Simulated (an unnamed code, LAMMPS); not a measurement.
**Ionic liquid ethylpyridinium Br- with water at 450 K (195 atoms): cheaper and dearer calculations compared**

Aim: see how far forces, energy, pressure and gap of ionic liquid ethylpyridinium Br- with water at 450 K (195 atoms) move when the settings change, and what each change costs. A setting counts as converged where the r.m.s. difference of forces stays under 1 % of the r.m.s. force.

Method: Kohn-Sham DFT, PBE+D3(BJ), PAW (set soft_2), plane waves, in the unnamed code.

Most raw output is cut from this account.

### 1. The structure

The cell holds 195 atoms: 63 C, 9 N, 106 H, 8 O and 9 Br. Its edges and angles: a = 13.371 Å, b = 13.371 Å, c = 13.371 Å, α = 90.0°, β = 90.0°, γ = 90.0°. 9 ethylpyridinium, 9 Br-, 8 H2O placed at random, at 1.28 g/cm³; overlaps pushed apart, then 10 ps at 700 K with Joung-Cheatham ions (J. Phys. Chem. B 112, 9020 (2008)); MMFF94 bonds, angles, torsions, charges and radii (Halgren, J. Comput. Chem. 17, 490 (1996)) in harmonic and 12-6 forms; SPC/E water (Berendsen, Grigera and Straatsma, J. Phys. Chem. 91, 6269 (1987)); charges of ions scaled by 0.8. Snapshot after 30 ps at 450 K and fixed volume.

Limits known from the start: The network of contacts between molecules at the start is that of the classical potential that made the cell, and needn't be the one that DFT or experiment would give. The density was typed from a rule of thumb and may lie off the real one at this temperature. Only the Γ point is sampled in the main run, in a cell whose shortest periodic width is 13 Å.

### 2. How the cell was made

A classical potential supplies the starting structure, since it reaches far longer times than DFT.

This step: classical MD, Joung-Cheatham ions (J. Phys. Chem. B 112, 9020 (2008)); MMFF94 bonds, angles, torsions, charges and radii (Halgren, J. Comput. Chem. 17, 490 (1996)) in harmonic and 12-6 forms; SPC/E water (Berendsen, Grigera and Straatsma, J. Phys. Chem. 91, 6269 (1987)); charges of ions scaled by 0.8 (LAMMPS 22 Jul 2025 - Update 4).

in.lmp reads:

```
# ionic liquid ethylpyridinium Br- with water
units real
atom_style full
boundary p p p
bond_style harmonic
angle_style harmonic
dihedral_style opls
improper_style harmonic
special_bonds lj 0 0 0.5 coul 0 0 0.75
read_data data.lmp
neigh_modify delay 0 every 1 check yes one 4000
comm_modify cutoff 12.0
timestep 0.5
thermo_style custom step time temp pe press density
thermo_modify norm yes
# push overlapping molecules apart
pair_style soft 2.6
pair_coeff * * 0.0
variable a equal ramp(1,60)
fix ad all adapt 1 pair soft a * * v_a
velocity all create 700 408078 mom yes dist gaussian
fix lim all nve/limit 0.03
fix lan all langevin 700 700 50 408079 zero yes
thermo 1000
run 3000 post no
unfix ad
pair_style lj/cut/coul/long 9.0
pair_modify mix arithmetic tail yes
pair_coeff 1 1 0.0678 3.3680   # C
pair_coeff 2 2 0.0721 3.1460   # N
pair_coeff 3 3 0.0678 3.5860   # C
pair_coeff 4 4 0.0216 2.5400   # H
pair_coeff 5 5 0.1553 3.1660   # O
pair_coeff 6 6 0.0000 1.0000   # H
# [... 20 lines left out ...]
compute msd all msd com yes
thermo 7500
fix md all nvt temp 450 450 100
run 30000 post no
print "== T450: mean square displacement over the hold $(c_msd[4]:%.2f) A^2"
unfix md
uncompute msd
write_dump all custom T450.dump id type xs ys zs modify sort id
```

Command:

```console
lmp -in in.lmp -log none -nocite
```

The input also reads data.lmp (atoms, bonds and types; not printed here).

### 3. Plane-wave single point

This run is the reference for what follows, at a cutoff of 420 eV.

input.yaml reads:

```yaml
crystal:
  lattice:
    - [13.37051, 0.0, 0.0]
    - [0.0, 13.37051, 0.0]
    - [0.0, 0.0, 13.37051]
  atoms:
    - { symbol: C, position: [0.75252, 0.1699, 0.12435] }
    - { symbol: C, position: [0.71132, 0.06665, 0.12028] }
    - { symbol: "N", position: [0.79454, 0.98989, 0.10491] }
    - { symbol: C, position: [0.86475, 0.9745, 0.18282] }
    - { symbol: C, position: [0.94307, 0.9043, 0.17508] }
    - { symbol: C, position: [0.94223, 0.84173, 0.09157] }
    - { symbol: C, position: [0.85849, 0.84718, 0.02718] }
    - { symbol: C, position: [0.79147, 0.92464, 0.02958] }
    - { symbol: H, position: [0.77251, 0.19111, 0.1979] }
    - { symbol: H, position: [0.6922, 0.21656, 0.09935] }
    - { symbol: H, position: [0.81433, 0.17478, 0.07147] }
    - { symbol: H, position: [0.68055, 0.05548, 0.19944] }
    - { symbol: H, position: [0.65651, 0.04982, 0.05817] }
    - { symbol: H, position: [0.86188, 0.02847, 0.24635] }
    - { symbol: H, position: [0.00446, 0.90502, 0.23116] }
    - { symbol: H, position: [0.00058, 0.7861, 0.0819] }
    - { symbol: H, position: [0.86183, 0.80197, 0.95857] }
    - { symbol: H, position: [0.74709, 0.9337, 0.96522] }
    - { symbol: C, position: [0.01256, 0.09745, 0.4327] }
    - { symbol: C, position: [0.07691, 0.18876, 0.46378] }
    - { symbol: "N", position: [0.01009, 0.26007, 0.5111] }
    - { symbol: C, position: [0.95803, 0.32883, 0.45572] }
    - { symbol: C, position: [0.88805, 0.3889, 0.50642] }
    - { symbol: C, position: [0.85552, 0.3596, 0.60795] }
    - { symbol: C, position: [0.91192, 0.29229, 0.66067] }
    - { symbol: C, position: [0.9855, 0.24346, 0.61026] }
    - { symbol: H, position: [0.06297, 0.03965, 0.40675] }
    - { symbol: H, position: [0.96016, 0.11837, 0.37402] }
    - { symbol: H, position: [0.96362, 0.06585, 0.49139] }
    - { symbol: H, position: [0.13133, 0.16526, 0.52318] }
    - { symbol: H, position: [0.10876, 0.22571, 0.40416] }
    - { symbol: H, position: [0.97731, 0.34241, 0.3796] }
    [... 157 atom lines left out ...]
    - { symbol: Br, position: [0.29762, 0.2941, 0.63454] }
    - { symbol: Br, position: [0.17928, 0.66096, 0.97725] }
    - { symbol: Br, position: [0.19315, 0.89719, 0.59202] }
    - { symbol: Br, position: [0.81742, 0.60417, 0.88194] }
    - { symbol: Br, position: [0.6198, 0.82119, 0.37646] }
    - { symbol: Br, position: [0.29018, 0.3824, 0.24031] }
kpoints:
  mp_grid: { grid: [1, 1, 1] }
hamiltonian:
  xc: pbe
  dispersion: d3bj
scf:
  occupations: { method: gaussian, width: 0.05 }
output:
  forces: true
  stress: true
  populations: intrinsic
  dos:
    method: { smearing: { sigma: 0.15 } }
    de: 0.1
    projected: { site_lists: { Br: [Br], C: [C], H: [H], "N": ["N"], O: [O] } }
  eigenvalues: true
  write_density: true
  write_potential: true
  volumetric_format: npy
```

Command:

```console
dft run input.yaml --threads 8 --pin off --max-ram 15872MiB --backend cpu --events-out ev --progress --plain --runs-dir out
```

The job ended after 19 s (8 threads of AMD EPYC 7R13 (Zen 3), shared host; peak memory 3.3 GiB).

Numbers from this run:

| Property | Result |
| --- | --- |
| free energy | -50558.4312 eV |
| free energy per atom | -259.2740 eV/atom |
| SCF cycles | 10 |
| pressure | 0.2655 GPa |
| r.m.s. force component | 0.9737 eV/Å |
| longest force | 4.673 eV/Å |
| Fermi energy | 0.5362 eV |
| gap (highest filled to lowest empty level) | 0.8063 eV |

The r.m.s. force component of 0.97 eV/Å and the pressure of 0.27 GPa set the scale for the differences below.

### 4. Dispersion off

The dispersion term is taken out, to show its share in the forces. Such a term doesn't depend on the density, so the levels stay.

This step: Kohn-Sham DFT, PBE, PAW (set soft_2), plane waves (unnamed code).

input.yaml, the sections that differ from step 3:

```yaml
hamiltonian:
  xc: pbe
output:
  forces: true
  stress: true
  populations: true
  dos:
    method: { smearing: { sigma: 0.15 } }
    de: 0.1
    projected: { site_lists: { Br: [Br], C: [C], H: [H], "N": ["N"], O: [O] } }
  eigenvalues: true
# crystal, kpoints, scf: as in step 3
```

It took 18 s on 8 threads; peak memory 3.3 GiB.

Forces differ from the reference by 8.3 meV/Å r.m.s., 0.85 % of their size; the pressure by +0.72 GPa.

### 5. Cutoff 600 eV

A higher cutoff tests whether the basis of the reference is converged. It goes from 420 to 600 eV.

This step: Kohn-Sham DFT, PBE+D3(BJ), PAW (set soft_2), plane waves (unnamed code).

Changes to input.yaml since step 4:

```diff
@@ -11,2 +11,3 @@
   xc: pbe
+  dispersion: d3bj
 scf:
@@ -16,3 +17,3 @@
   stress: true
-  populations: true
+  populations: intrinsic
   dos:
@@ -22 +23,3 @@
   eigenvalues: true
+basis:
+  ecutwfc: "600 eV"
```

Elapsed: 29 s, on 8 threads; peak memory 5.2 GiB; 3.5 min of CPU time.

Forces differ from the reference by 5.3 meV/Å r.m.s., 0.55 % of their size, within a tolerance of 1 %; the energy by -3.0 meV/atom and the pressure by -0.022 GPa. It took 29 s and 10 cycles; the reference's time can't be set against it, since the two runs asked for unlike analyses.

### 6. K-mesh 2×2×2

Large cells are often run on few k-points; this run checks whether the reference had enough.

input.yaml, the sections that differ from step 5:

```yaml
kpoints:
  mp_grid: { grid: [2, 2, 2] }
output:
  forces: true
  stress: true
  populations: true
  dos:
    method: { smearing: { sigma: 0.15 } }
    de: 0.1
    projected: { site_lists: { Br: [Br], C: [C], H: [H], "N": ["N"], O: [O] } }
  eigenvalues: true
# crystal, hamiltonian, scf: as in step 5
# basis: removed
```

The job ended after 2.8 min (8 threads; peak memory 12 GiB; 21 min of CPU time).

The program notes that it cut back its work space to fit the memory limit.

Forces differ from the reference by 0.85 meV/Å r.m.s., 0.087 % of their size, well within a tolerance of 1 %. It took 2.8 min and 10 cycles; the reference's time can't be set against it, since the two runs asked for unlike analyses.

### 7. Support functions high

With localised support functions most steps grow linearly with size, though the diagonalisation grows faster unless the density matrix is cut; this run measures error and cost at this size. Besides, the program derives a nominal cutoff of 631 eV for this run, against the reference's 420.

This step: Kohn-Sham DFT, PBE+D3(BJ), PAW (set soft_2), localised support functions (high) (unnamed code).

input.yaml, the sections that differ from step 6:

```yaml
kpoints:
  mp_grid: { grid: [1, 1, 1] }
scf:
  occupations: { method: gaussian, width: 0.05 }
  eigensolver: { kind: { support_functions: { accuracy: high } } }
  max_iter: 150
output:
  forces: true
  stress: true
  populations: true
  dos:
    method: { smearing: { sigma: 0.1 } }
    de: 0.1
    projected: { site_lists: { Br: [Br], C: [C], H: [H], "N": ["N"], O: [O] } }
  eigenvalues: true
# crystal, hamiltonian: as in step 6
```

Wall time 5 min (8 threads); peak memory 13 GiB; 38 min of CPU time.

The program notes that the band table was not solved further than the SCF left it and it switched symmetry off.

Keys that differ from the reference: support_functions.accuracy = "high" and scf.max_iter = 150.

Forces differ from the reference by 6.5 meV/Å r.m.s., 0.67 % of their size, within a tolerance of 1 %; the energy by -3.7 meV/atom and the pressure by -0.030 GPa. It took 5 min and 18 cycles; the reference's time can't be set against it, since the two runs asked for unlike analyses.

### 8. Cutoff 300 eV

The basis is cut, and this run measures the price in accuracy. It goes from 420 to 300 eV.

This step: Kohn-Sham DFT, PBE+D3(BJ), PAW (set soft_2), plane waves (unnamed code).

input.yaml, the sections that differ from step 7:

```yaml
scf:
  occupations: { method: gaussian, width: 0.05 }
output:
  forces: true
  stress: true
  populations: true
  dos:
    method: { smearing: { sigma: 0.08 } }
    de: 0.1
    projected: { site_lists: { Br: [Br], C: [C], H: [H], "N": ["N"], O: [O] } }
  eigenvalues: true
basis:
  ecutwfc: "300 eV"
# crystal, kpoints, hamiltonian: as in step 7
```

The job ended after 12 s (8 threads; peak memory 2.2 GiB; 91 s of CPU time).

The program notes that the cutoff lies under the one recommended for these potentials.

Forces differ from the reference by 62 meV/Å r.m.s., 6.4 % of their size, far over a tolerance of 1 %; the energy by +92 meV/atom, the pressure by +0.68 GPa and the gap by +0.015 eV. The setting is coarser than the default on purpose.

### 9. Support functions medium

With localised support functions most steps grow linearly with size, though the diagonalisation grows faster unless the density matrix is cut; this run measures error and cost at this size. Besides, the program derives a nominal cutoff of 464 eV for this run, against the reference's 420.

This step: Kohn-Sham DFT, PBE+D3(BJ), PAW (set soft_2), localised support functions (medium) (unnamed code).

input.yaml, the sections that differ from step 8:

```yaml
scf:
  occupations: { method: gaussian, width: 0.05 }
  eigensolver: { kind: { support_functions: { accuracy: medium } } }
  max_iter: 150
output:
  forces: true
  stress: true
  populations: true
  dos:
    method: { smearing: { sigma: 0.1 } }
    de: 0.1
    projected: { site_lists: { Br: [Br], C: [C], H: [H], "N": ["N"], O: [O] } }
  eigenvalues: true
# crystal, kpoints, hamiltonian: as in step 8
# basis: removed
```

Wall time 2.1 min (8 threads); peak memory 6.4 GiB.

Keys that differ from the reference: support_functions.accuracy = "medium" and scf.max_iter = 150.

Forces differ from the reference by 6.7 meV/Å r.m.s., 0.69 % of their size, within a tolerance of 1 %; the energy by -3.6 meV/atom and the pressure by -0.027 GPa. It took 2.1 min and 14 cycles; the reference's time can't be set against it, since the two runs asked for unlike analyses.

### 10. Accuracy high

The program's preset is set to high. The cutoff stays at 420 eV, so this doesn't test the plane-wave basis.

This step: Kohn-Sham DFT, PBE+D3(BJ), PAW (set soft_2), plane waves (unnamed code).

input.yaml, the sections that differ from step 9:

```yaml
scf:
  occupations: { method: gaussian, width: 0.05 }
output:
  forces: true
  stress: true
  populations: true
  dos:
    method: { smearing: { sigma: 0.15 } }
    de: 0.1
    projected: { site_lists: { Br: [Br], C: [C], H: [H], "N": ["N"], O: [O] } }
  eigenvalues: true
accuracy: high
# crystal, kpoints, hamiltonian: as in step 9
```

It took 21 s on 8 threads; peak memory 3.6 GiB.

Forces differ from the reference by 0.014 meV/Å r.m.s., 0.0015 % of their size, well within a tolerance of 1 %.

### 11. Functional PBEsol+D3(BJ)

PBEsol restores the gradient expansion of exchange for slowly varying densities and usually gives shorter bonds in solids than PBE. Besides, the parameters of the dispersion term change with the functional.

This step: Kohn-Sham DFT, PBEsol+D3(BJ), PAW (set soft_2), plane waves (unnamed code).

Changes to input.yaml since step 10:

```diff
@@ -10,3 +10,3 @@
 hamiltonian:
-  xc: pbe
+  xc: pbesol
   dispersion: d3bj
@@ -19,3 +19,3 @@
   dos:
-    method: { smearing: { sigma: 0.15 } }
+    method: { smearing: { sigma: 0.08 } }
     de: 0.1
@@ -23,2 +23 @@
   eigenvalues: true
-accuracy: high
```

The job ended after 19 s (8 threads; peak memory 3.3 GiB; 2.3 min of CPU time).

Forces differ from the reference by 125 meV/Å r.m.s., 13 % of their size; the pressure by -0.38 GPa and the gap by +0.042 eV.

### 12. Another try, on a changed input

The input is spoilt on purpose; the run shows how that looks.

This step: Kohn-Sham DFT, PBE+D3(BJ), PAW (set soft_2), localised support functions (tight) (unnamed code).

input.yaml, the sections that differ from step 11:

```yaml
hamiltonian:
  xc: pbe
  dispersion: d3bj
scf:
  occupations: { method: gaussian, width: 0.05 }
  eigensolver: { kind: { support_functions: { accuracy: tight } } }
  max_iter: 75
output:
  forces: true
# crystal, kpoints: as in step 11
```

Elapsed: 0.03 s, on 8 threads; peak memory 0.03 GiB.

The run ended with an error.

The program's message: “Error: YAML parse error: error: line 209 column 47: unknown variant `tight`, expected one of low, medium, high”

The fault in the input: an unknown accuracy word (support_functions.accuracy = "tight"). The fix is to type low, medium or high.

### 13. What each setting buys

Each row is set against the plane-wave reference (Kohn-Sham DFT, PBE+D3(BJ), PAW (set soft_2), plane waves; r.m.s. force component 0.974 eV/Å). Energies are set beside the reference only for runs with its functional, potentials and electron count. The program adds a Pulay correction for the finite basis to its stress, so pressure follows the cutoff otherwise than in a code without one. Times are for 8 threads of AMD EPYC 7R13 (Zen 3), shared host. The reference's time includes grids, which some other runs skip.

```csv
run,"Δ force, r.m.s. (meV/Å)",share of r.m.s. force (%),Δ energy (meV/atom),Δ pressure (GPa),Δ gap (eV),cycles,time,host memory (GiB)
reference,-,-,-,-,-,10,19 s,3.3
dispersion off,8.32,0.854,-,0.723,0,10,18 s,3.3
cutoff 600 eV,5.33,0.547,-2.98,-0.0218,-4.0e-4,10,29 s,5.2
k-mesh 2×2×2,0.85,0.0873,0.0267,-5.0e-4,0.0016,10,2.8 min,12
support functions high,6.52,0.670,-3.67,-0.0296,-4.0e-4,18,5 min,13
cutoff 300 eV,62.3,6.39,91.7,0.679,0.0155,10,12 s,2.2
support functions medium,6.73,0.691,-3.65,-0.0271,-3.0e-4,14,2.1 min,6.4
accuracy high,0.014,0.0015,0,0,0,13,21 s,3.6
functional PBEsol+D3(BJ),125,12.9,-,-0.385,0.0423,11,19 s,3.3
```

(Part 1 of 2 ends here.)

[Logs are printed without paths, hosts, clocks, repeated set-up lines and the standing remarks that a program may print on its own settings, such as how far it seeks lower states.]

[Hosts, paths, dates, database ids (printed as entryN), source tags and the programs' standing remarks are cut or masked in the printed files.]

[The MMFF94 radii named for the starting cell were scaled by 0.96; in molecules described by MMFF94, hydrogen bound to N, O or S took a small fixed 12-6 site in their place.]
